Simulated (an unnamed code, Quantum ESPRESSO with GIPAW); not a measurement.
## HCl: NMR parameters from first principles

What would the 1H NMR spectrum of HCl look like, and which site gives which line?

Method: DFT, PBEsol, plane-wave PAW (pslibrary 1.0.0 recipes), scalar-relativistic, GIPAW; a patched development version of the program, in Quantum ESPRESSO with GIPAW 8.0dev (patched build).

## (1) Set-up

The structure is orthorhombic, space group Imm2 (No. 44). Conventional cell: a = 4.251 Å, b = 5.748 Å, c = 4.344 Å, α = 90.00°, β = 90.00°, γ = 90.00°. Nearest to Cl lie 1 H at 1.29 Å. Nearest to H lie 1 Cl at 1.29 Å. Farther neighbours and most contacts between anions are not listed.

The cell is a computed entry of the Materials Project; it need not be the form that is stable at ambient conditions.

This structure had its atoms relaxed beforehand (DFT, PBEsol, plane-wave PAW, default files (PAW set soft_2), scalar-relativistic, the unnamed code), starting from the database entry, since shieldings follow bond lengths closely.

## (2) Ground state

The shielding is a linear response of the occupied states, which this run provides. It is converged far beyond what an energy needs, since the response uses the wavefunctions themselves. No empty states are asked for: the response is solved without them. The mesh has a spacing of 0.42 Å⁻¹ at most. The PAW files were made with ld1.x from the pslibrary 1.0.0 recipes, with GIPAW reconstruction switched on.

scf.in

```
&control
  calculation = 'scf'
  prefix = 'x'
  outdir = './tmp/'
  pseudo_dir = './'
/
&system
  ibrav = 0
  nat = 2
  ntyp = 2
  ecutwfc = 55
  ecutrho = 330
  nbnd = 4
/
&electrons
  conv_thr = 1.0d-10
  mixing_beta = 0.7
  electron_maxstep = 100
/
ATOMIC_SPECIES
  Cl 35.450 Cl.pbesol-n-kjpaw_psl.1.0.0-gipaw.UPF
  H 1.008 H.pbesol-kjpaw_psl.1.0.0-gipaw.UPF
CELL_PARAMETERS angstrom
  -2.12536900 2.87418100 2.17190400
  2.12536900 -2.87418100 2.17190400
  2.12536900 2.87418100 -2.17190400
ATOMIC_POSITIONS crystal
  Cl 0.98284426 0.98284426 0.00000000
  H 0.68515574 0.68515574 -0.00000000
K_POINTS automatic
  5 5 5 0 0 0
```

Started as:

```sh
> mpirun -np 2 pw.x -nk 2 -in scf.in > scf.out
```

Log:

```text
using ibrav=0 with symmetry is DISCOURAGED, use correct ibrav instead

     bravais-lattice index     =            0
     lattice parameter (alat)  =       7.9042  a.u.
     unit-cell volume          =     358.1341 (a.u.)^3
     number of atoms/cell      =            2
     number of atomic types    =            2
     number of electrons       =         8.00
     number of Kohn-Sham states=            4
     kinetic-energy cutoff     =      55.0000  Ry
     charge density cutoff     =     330.0000  Ry
     scf convergence threshold =      1.0E-10
     mixing beta               =       0.7000
     number of iterations used =            8  plain     mixing
     Exchange-correlation= SLA-PW-PSX-PSC
                           (   1   4  10   8   0   0   0)
[...]
Cl                7.00    35.45000     Cl( 1.00)
     H                 1.00     1.00800     H ( 1.00)

      4 Sym. Ops. (no inversion) found
[...]
number of k points=    27
[...]
Dense  grid:    36231 G-vectors     FFT dimensions: (  45,  45,  45)

     Smooth grid:    19697 G-vectors     FFT dimensions: (  40,  40,  40)

     Check: negative core charge=   -0.000001

     Initial potential from superposition of free atoms

     starting charge       8.0000, renormalised to       8.0000
     Starting wfcs are    5 randomized atomic wfcs

     Self-consistent Calculation

     iteration #  1     ecut=    55.00 Ry     beta= 0.70
     Davidson diagonalization with overlap
     ethr =  1.00E-02,  avg # of iterations =  2.0

     Threshold (ethr) on eigenvalues was too large:
     Diagonalizing with lowered threshold

     Davidson diagonalization with overlap
     ethr =  5.06E-04,  avg # of iterations =  2.2

     total energy              =     -79.12511968 Ry
     estimated scf accuracy    <       0.04094961 Ry

     iteration #  2     ecut=    55.00 Ry     beta= 0.70
     Davidson diagonalization with overlap
     ethr =  5.12E-04,  avg # of iterations =  2.0

     total energy              =     -79.13155715 Ry
     estimated scf accuracy    <       0.00486658 Ry

     iteration #  3     ecut=    55.00 Ry     beta= 0.70
[...]
total energy              =     -79.13229203 Ry
     estimated scf accuracy    <       0.00023748 Ry

[...]
total energy              =     -79.13231506 Ry
[...]
iteration #  9     ecut=    55.00 Ry     beta= 0.70
     Davidson diagonalization with overlap
     ethr =  1.59E-10,  avg # of iterations =  2.0

     total energy              =     -79.13231506 Ry
     estimated scf accuracy    <          4.6E-10 Ry

     iteration # 10     ecut=    55.00 Ry     beta= 0.70
     Davidson diagonalization with overlap
     ethr =  5.80E-12,  avg # of iterations =  2.0

     End of self-consistent calculation
     [one-electron energies left out]

!    total energy              =     -79.13231506 Ry
     total all-electron energy =      -922.838790 Ry
     estimated scf accuracy    <          7.9E-11 Ry

     The total energy is the sum of the following terms:
     one-electron contribution =     -12.48729978 Ry
     hartree contribution      =       8.63595049 Ry
     xc contribution           =     -11.32048857 Ry
     ewald contribution        =     -19.81777352 Ry
     one-center paw contrib.   =     -44.14270368 Ry

     convergence has been achieved in  10 iterations
[...]
JOB DONE.
```

Hardware: 2 MPI ranks of Arm Neoverse V1, shared host.

It converged in 10 cycles to an estimated accuracy of 8e-11 Ry, on 27 irreducible k-points.

## (3) GIPAW: job nmr

A uniform field breaks periodicity, so gipaw.x applies it as a wave of small q and takes the limit. It solves for the first-order states, builds the induced current and gets the field at each nucleus by Biot–Savart; the PAW spheres add what the smooth waves miss near the nuclei. pawproj makes the reconstruction use the PAW data sets' own projectors.

nmr.in

```
&inputgipaw
  job = 'nmr'
  prefix = 'x'
  tmp_dir = './tmp/'
  restart_mode = 'from_scratch'
  verbosity = 'low'
  q_gipaw = 0.01
  spline_ps = .true.
  conv_threshold = 1.0d-14
  use_nmr_macroscopic_shape = .false.
  pawproj(1) = .true.
  pawproj(2) = .true.
/
```

Started as:

```sh
> mpirun -np 2 gipaw.x -in nmr.in > nmr.out
```

Log:

```text
[banner, memory and clock lines left out]
[a note of our patched build left out]

     Parallelizing q-star over 1 images

     IMPORTANT: XC functional enforced from input :
     Exchange-correlation= PBESOL
                           (   1   4  10   8   0   0   0)
     Any further DFT definition will be discarded
     Please, verify this is what you really want

     Check: negative core charge=   -0.000001
[...]
projs nearly linearly dependent: l=0  n1,n2= 1, 2  s=  0.99970544
[...]
alpha_pv=     27.3643 eV

     spline_ps is .false., expect some extrapolation errors

     q-space interpolation up to    66.00 Rydberg

     GIPAW job: nmr
     NMR macroscopic correction: no
[...]
Computing the magnetic susceptibility     isolve=0    ethr=  0.1000E-13
     Starting from scratch
     k-point #    1 of    27      pool #  1
[...]
End of magnetic susceptibility calculation

     f-sum rule (1st term):
            -8.6012         -0.0000          0.0000
             0.0000         -8.6017          0.0000
             0.0000          0.0000         -8.6460

     f-sum rule (2nd term):
            -0.1561          0.0000          0.0000
             0.0000         -0.1556          0.0000
            -0.0000          0.0000         -0.1112

     f-sum rule (should be    -8.7571):
            -8.7573         -0.0000          0.0000
             0.0000         -8.7573          0.0000
             0.0000          0.0000         -8.7572

[... susceptibilities left out ...]
     Contributions to the NMR chemical shifts: -------------------------------

     Macroscopic shape contribution in ppm:                    0.00
             0.0000          0.0000          0.0000
             0.0000          0.0000          0.0000
             0.0000          0.0000          0.0000

     Core contribution in ppm:

     Atom  1  Cl  pos: (  0.000000 -0.000000  1.020692)  core sigma:        1049.87
     Atom  2  H   pos: ( -0.000000  0.000000  0.711540)  core sigma:           0.00

     Bare contribution in ppm:

     Atom  1  Cl  pos: (  0.000000 -0.000000  1.020692)  bare sigma:          79.54
[...]
Atom  2  H   pos: ( -0.000000  0.000000  0.711540)  bare sigma:          23.84
[...]
Diamagnetic contribution in ppm:

     Atom  1  Cl  pos: (  0.000000 -0.000000  1.020692)  dia sigma:          -7.99
[...]
Atom  2  H   pos: ( -0.000000  0.000000  0.711540)  dia sigma:           0.90
[...]
Paramagnetic contribution in ppm:

     Atom  1  Cl  pos: (  0.000000 -0.000000  1.020692)  para sigma:        -394.66
[...]
Atom  2  H   pos: ( -0.000000  0.000000  0.711540)  para sigma:           0.00
[...]
Paramagnetic US occ-occ contribution in ppm:

     Atom  1  Cl  pos: (  0.000000 -0.000000  1.020692)  para_oo sigma:          -0.24
[...]
Atom  2  H   pos: ( -0.000000  0.000000  0.711540)  para_oo sigma:           0.00
[...]
Paramagnetic US L_R Q_R contribution in ppm:

     Atom  1  Cl  pos: (  0.000000 -0.000000  1.020692)  para_lq sigma:         161.96
[...]
Atom  2  H   pos: ( -0.000000  0.000000  0.711540)  para_lq sigma:           0.00
[...]
Total NMR chemical shifts in ppm: ---------------------------------------
     (adopting the Simpson convention for anisotropy and asymmetry)-----------

     Atom  1  Cl  pos: (  0.000000 -0.000000  1.020692)  Total sigma:         888.48
           785.0982          0.0000         -0.0000
             0.0000        790.9522          0.0000
             0.0000          0.0000       1089.3920

     Cl      1    anisotropy:    301.37    eta:    0.0291
[...]
Atom  2  H   pos: ( -0.000000  0.000000  0.711540)  Total sigma:          24.74
            18.8518          0.0000          0.0000
            -0.0000         19.4271         -0.0000
             0.0000         -0.0000         35.9507

     H       2    anisotropy:     16.81    eta:    0.0513
[...]
```

The f-sum rule is met to 2.0e-4 of 8.8 (0.002 %). Converged shieldings require that this miss be small, but a small miss does not prove them.

From the symmetric part of each tensor, with principal values σ11 ≤ σ22 ≤ σ33: σ_iso is their mean, the span is σ33 − σ11 and the skew 3(σ_iso − σ22)/span. (gipaw.x prints an anisotropy in another convention.)

| site | atom no. | atoms in cell | σ_iso (ppm) | span (ppm) | skew |
| --- | --- | --- | --- | --- | --- |
| Cl | 1 | 1 | 888.5 | 304.3 | 0.96 |
| H | 2 | 1 | 24.74 | 17.10 | 0.93 |

The macroscopic shape term is switched off. For a spherical sample the valence susceptibility of this run would add about 6 ppm to every site, a rough estimate, since the susceptibility converges slowly and lacks part of the PAW terms. Differences within the crystal don't depend on it, but shieldings of different compounds can't be compared to better than a few ppm without it.

In this run the largest span is that of Cl (site symmetry mm2), with principal values 785.1, 791.0 and 1089.4 ppm. On Cl the most shielded direction lies along its short bond to H: a field along the bond can't mix the bonding orbital with those across it, so the paramagnetic term is smallest there. On H the most shielded direction lies along its short bond to Cl.

## (4) Field gradients

2H and 35Cl have a quadrupole moment, which couples to the field gradient and broadens the lines. The gradient is a property of the ground-state density and needs no response; it is taken from a second code that counts the whole PAW charge. C_Q = eQV_zz/h, with Q = 0.00285783 barn for 2H, -0.08112 barn for 35Cl.

This step: DFT, PBEsol, plane-wave PAW, default files (PAW set soft_2), scalar-relativistic, field gradients (unnamed code), on the same atoms.

input.yaml

```yaml
crystal:
  lattice:
    - [-2.125369, 2.874181, 2.171904]
    - [2.125369, -2.874181, 2.171904]
    - [2.125369, 2.874181, -2.171904]
  atoms:
    - { symbol: Cl, position: [0.9828442601, 0.9828442601, 0.0] }
    - { symbol: H, position: [0.6851557399, 0.6851557399, 0.0] }
kpoints:
  mp_grid: { grid: [6, 6, 6] }
scf:
  occupations: { method: fixed }
hamiltonian:
  xc: pbesol
output:
  forces: false
  stress: false
  efg: { quadrupole_moments_barn: { Cl: -0.08112, H: 0.00285783 } }
```

Started as:

```sh
> dft run input.yaml --threads 2 --pin off --max-ram 4096MiB --backend cpu --events-out ev --progress --plain --runs-dir out
```

Log:

```text
[... set-up, SCF cycles and energies left out ...]
--- PAW observables at the nuclei: V_zz in 10²¹ V/m², potentials from the cell's mean, atoms counted from 1 ---
  atom   1  Cl V_zz =   +33.075331   η = 0.0164   by run symmetry: allowed   C_q = -64.8764 MHz
  atom   2  H  V_zz =    +2.587435   η = 0.0018   by run symmetry: allowed   C_q = +0.1788 MHz
[the lines on potentials at the nuclei are left out]
```

It took 0.98 s on 2 threads; peak memory 0.29 GiB; 1.7 s of CPU time.

The same from gipaw.x, job efg, which warns that it leaves out the neighbours' augmentation charge. V_zz in 10²¹ V/m²:

| site | unnamed code | gipaw.x | η_Q, first | η_Q, second |
| --- | --- | --- | --- | --- |
| Cl | 33.075 | 32.947 | 0.02 | 0.02 |
| H | 2.587 | 1.546 | 0.00 | 0.02 |

Among gradients over 0.05 the ratio is farthest from one on H, by 40 %; the first column is used below.

The coupling of 35Cl on Cl (spin 3/2, C_Q -64.88 MHz) is strong: ν_Q = 3C_Q/[2I(2I−1)] reaches 83 % of the Zeeman splitting at 9.4 T. Second-order theory fails there; such lines are recorded static at high field, or by NQR.

## (5) From shieldings to shifts

A shielding is counted from the bare nucleus and a shift from a reference compound, with the opposite sign. A fitted line does better than one reference, as its slope takes up part of the functional's error. For ¹H and ⁷Li, with little paramagnetic shielding, slope and scatter come mostly from geometry, vibration and the shape term.

Reference lines, from the same functional and files: 1H: δ = (29.71 − σ) / 1.204, zero at TMS, fitted to 11 measured values, from Ca(BH4)2, Ca(OH)2, CsH2PO4, LiBH4, LiH, MgH2, NaH, NaOH and NH4H2PO4, with a scatter of 0.61 ppm r.m.s., with σ taken with the shape term of a sphere (6.5 ppm here); 35Cl: δ = (909.6 − σ) / 1.084, zero at aqueous Cl-, fitted to 5 measured values, from AlCl3, CuCl, KCl, LiCl and NaCl, with a scatter of 4.3 ppm r.m.s., with σ taken with the shape term of a sphere (6.5 ppm here). Kinds of site that fitted badly were split off after the misses were seen, so the scatter is that of the points kept.

Covalently bonded atoms count as neighbours within 1.18 times the sum of their radii. Otherwise a cation's neighbours lie within 1.2 times its shortest bond (1.3 for large cations, each anion's radius taken off where they differ), and an anion's are the cations that count it.

| site | atom no. | atoms in cell | surroundings | bonds (Å) | δ_iso (ppm) | C_Q (MHz) | η_Q |
| --- | --- | --- | --- | --- | --- | --- | --- |
| Cl | 1 | 1 | bound to H | 1.293 | 13.5 | -64.9 | 0.02 |
| H | 2 | 1 | bound to Cl | 1.293 | -1.25 | 0.179 | 0.00 |

Simulated spectrum, 1H MAS at 30 kHz, 16.4 T (698.3 MHz), lines broadened by 0.5 ppm; rigid lattice, with dipolar and J couplings left out: a single narrow line at -1.25 ppm.

Simulated spectrum: 35Cl static powder, 23.5 T (98.1 MHz), central transition to second order, lines broadened by 1157 ppm; rigid lattice, with dipolar and J couplings and satellite transitions left out.

δ (ppm), intensity and a bar:
```
    27750       0.00 
    25525       0.00 
    23299       0.01 
    21073       0.32 ##########
    20217       0.79 ########################
    19018       0.50 ###############
    16792       0.32 ##########
    14566       0.26 ########
    12512       0.22 #######
    10286       0.20 ######
     8060       0.19 ######
     6005       0.18 #####
     3779       0.17 #####
     1553       0.16 #####
     -672       0.20 ######
    -2727       0.21 ######
    -4953       0.21 ######
    -7179       0.21 ######
    -9234       0.21 ######
   -11459       0.21 ######
   -13685       0.22 ######
   -15740       0.22 #######
   -17966       0.23 #######
   -20192       0.24 #######
   -22418       0.25 ########
   -24472       0.27 ########
   -26698       0.29 #########
   -28924       0.33 ##########
   -30979       0.38 ###########
   -33205       0.49 ###############
   -35431       0.91 ###########################
   -35944       1.00 ##############################
   -37485       0.18 ######
   -39711       0.01 
   -41937       0.00 
   -43992       0.00
```

Most prominent maxima (ppm: height): 20217: 0.79, -35944: 1.00.

## (6) Other settings and structures

Each row names what was changed: the structure as given shows what the relaxation did; another file of one element tests how much hangs on the way the file is built; another cutoff tests the basis; another functional shows how far the paramagnetic term hangs on the exchange-correlation form.

Changes of σ_iso (ppm) against the run above (PBEsol, cutoffs 55 and 330 Ry, mesh 5×5×5).

| run | f-sum miss | Cl | H |
| --- | --- | --- | --- |
| structure as given | 2.0e-4 | +9.6 | +0.38 |
| file Cl.pbesol-nl-kjpaw | 0.0027 | +1.3 | -0.20 |
| cutoffs 45 and 270 Ry (coarse on purpose) | 3.0e-4 | +0.1 | -0.06 |
| cutoffs 35 and 230 Ry (coarse on purpose) | 1.0e-3 | -0.1 | -0.21 |
| LDA | 4.0e-4 | -6.7 | -0.41 |

The largest move is +9.6 ppm, on Cl, from structure as given.

## (7) What came out

```yaml
1h_shift: -1.25 ppm
2h_size_of_c_q: 0.179 MHz
35cl_shift: 13.5 ppm
35cl_size_of_c_q: 64.88 MHz
```

1H has one site (bound to Cl), with isotropic shift -1.25 ppm. 35Cl has one site (bound to H), with isotropic shift 13.5 ppm and C_Q -64.88 MHz. A finer mesh and a higher cutoff were not carried through on these files. The run with cutoffs 35 and 230 Ry is off by 0.21 ppm on H. The largest change with the functional is 6.7 ppm in absolute shielding; part of that drops out once each functional has its own reference line. Hydrogen's values are less sure: spans of ¹H carry errors of some ppm on PAW files, the bulk susceptibility matters on its narrow scale, and it is treated as a fixed classical nucleus at 0 K. This build of gipaw.x prints that it is not audited and that its numbers are no references by themselves. It also reports spline_ps as false although the input sets it; why was not traced.

[Banner, clock, file and message-heading lines were taken out of the pw.x and gipaw.x logs.]

[Logs are printed without paths, hosts, clocks, repeated set-up lines and the standing remarks that a program may print on its own settings, such as how far it seeks lower states.]

[Hosts, paths, dates, database ids (printed as entryN), source tags and the programs' standing remarks are cut or masked in the printed files.]

[Where no reference line passes its bar on scatter, no shift is given, so a measured shift of this compound may stand uncompared.]
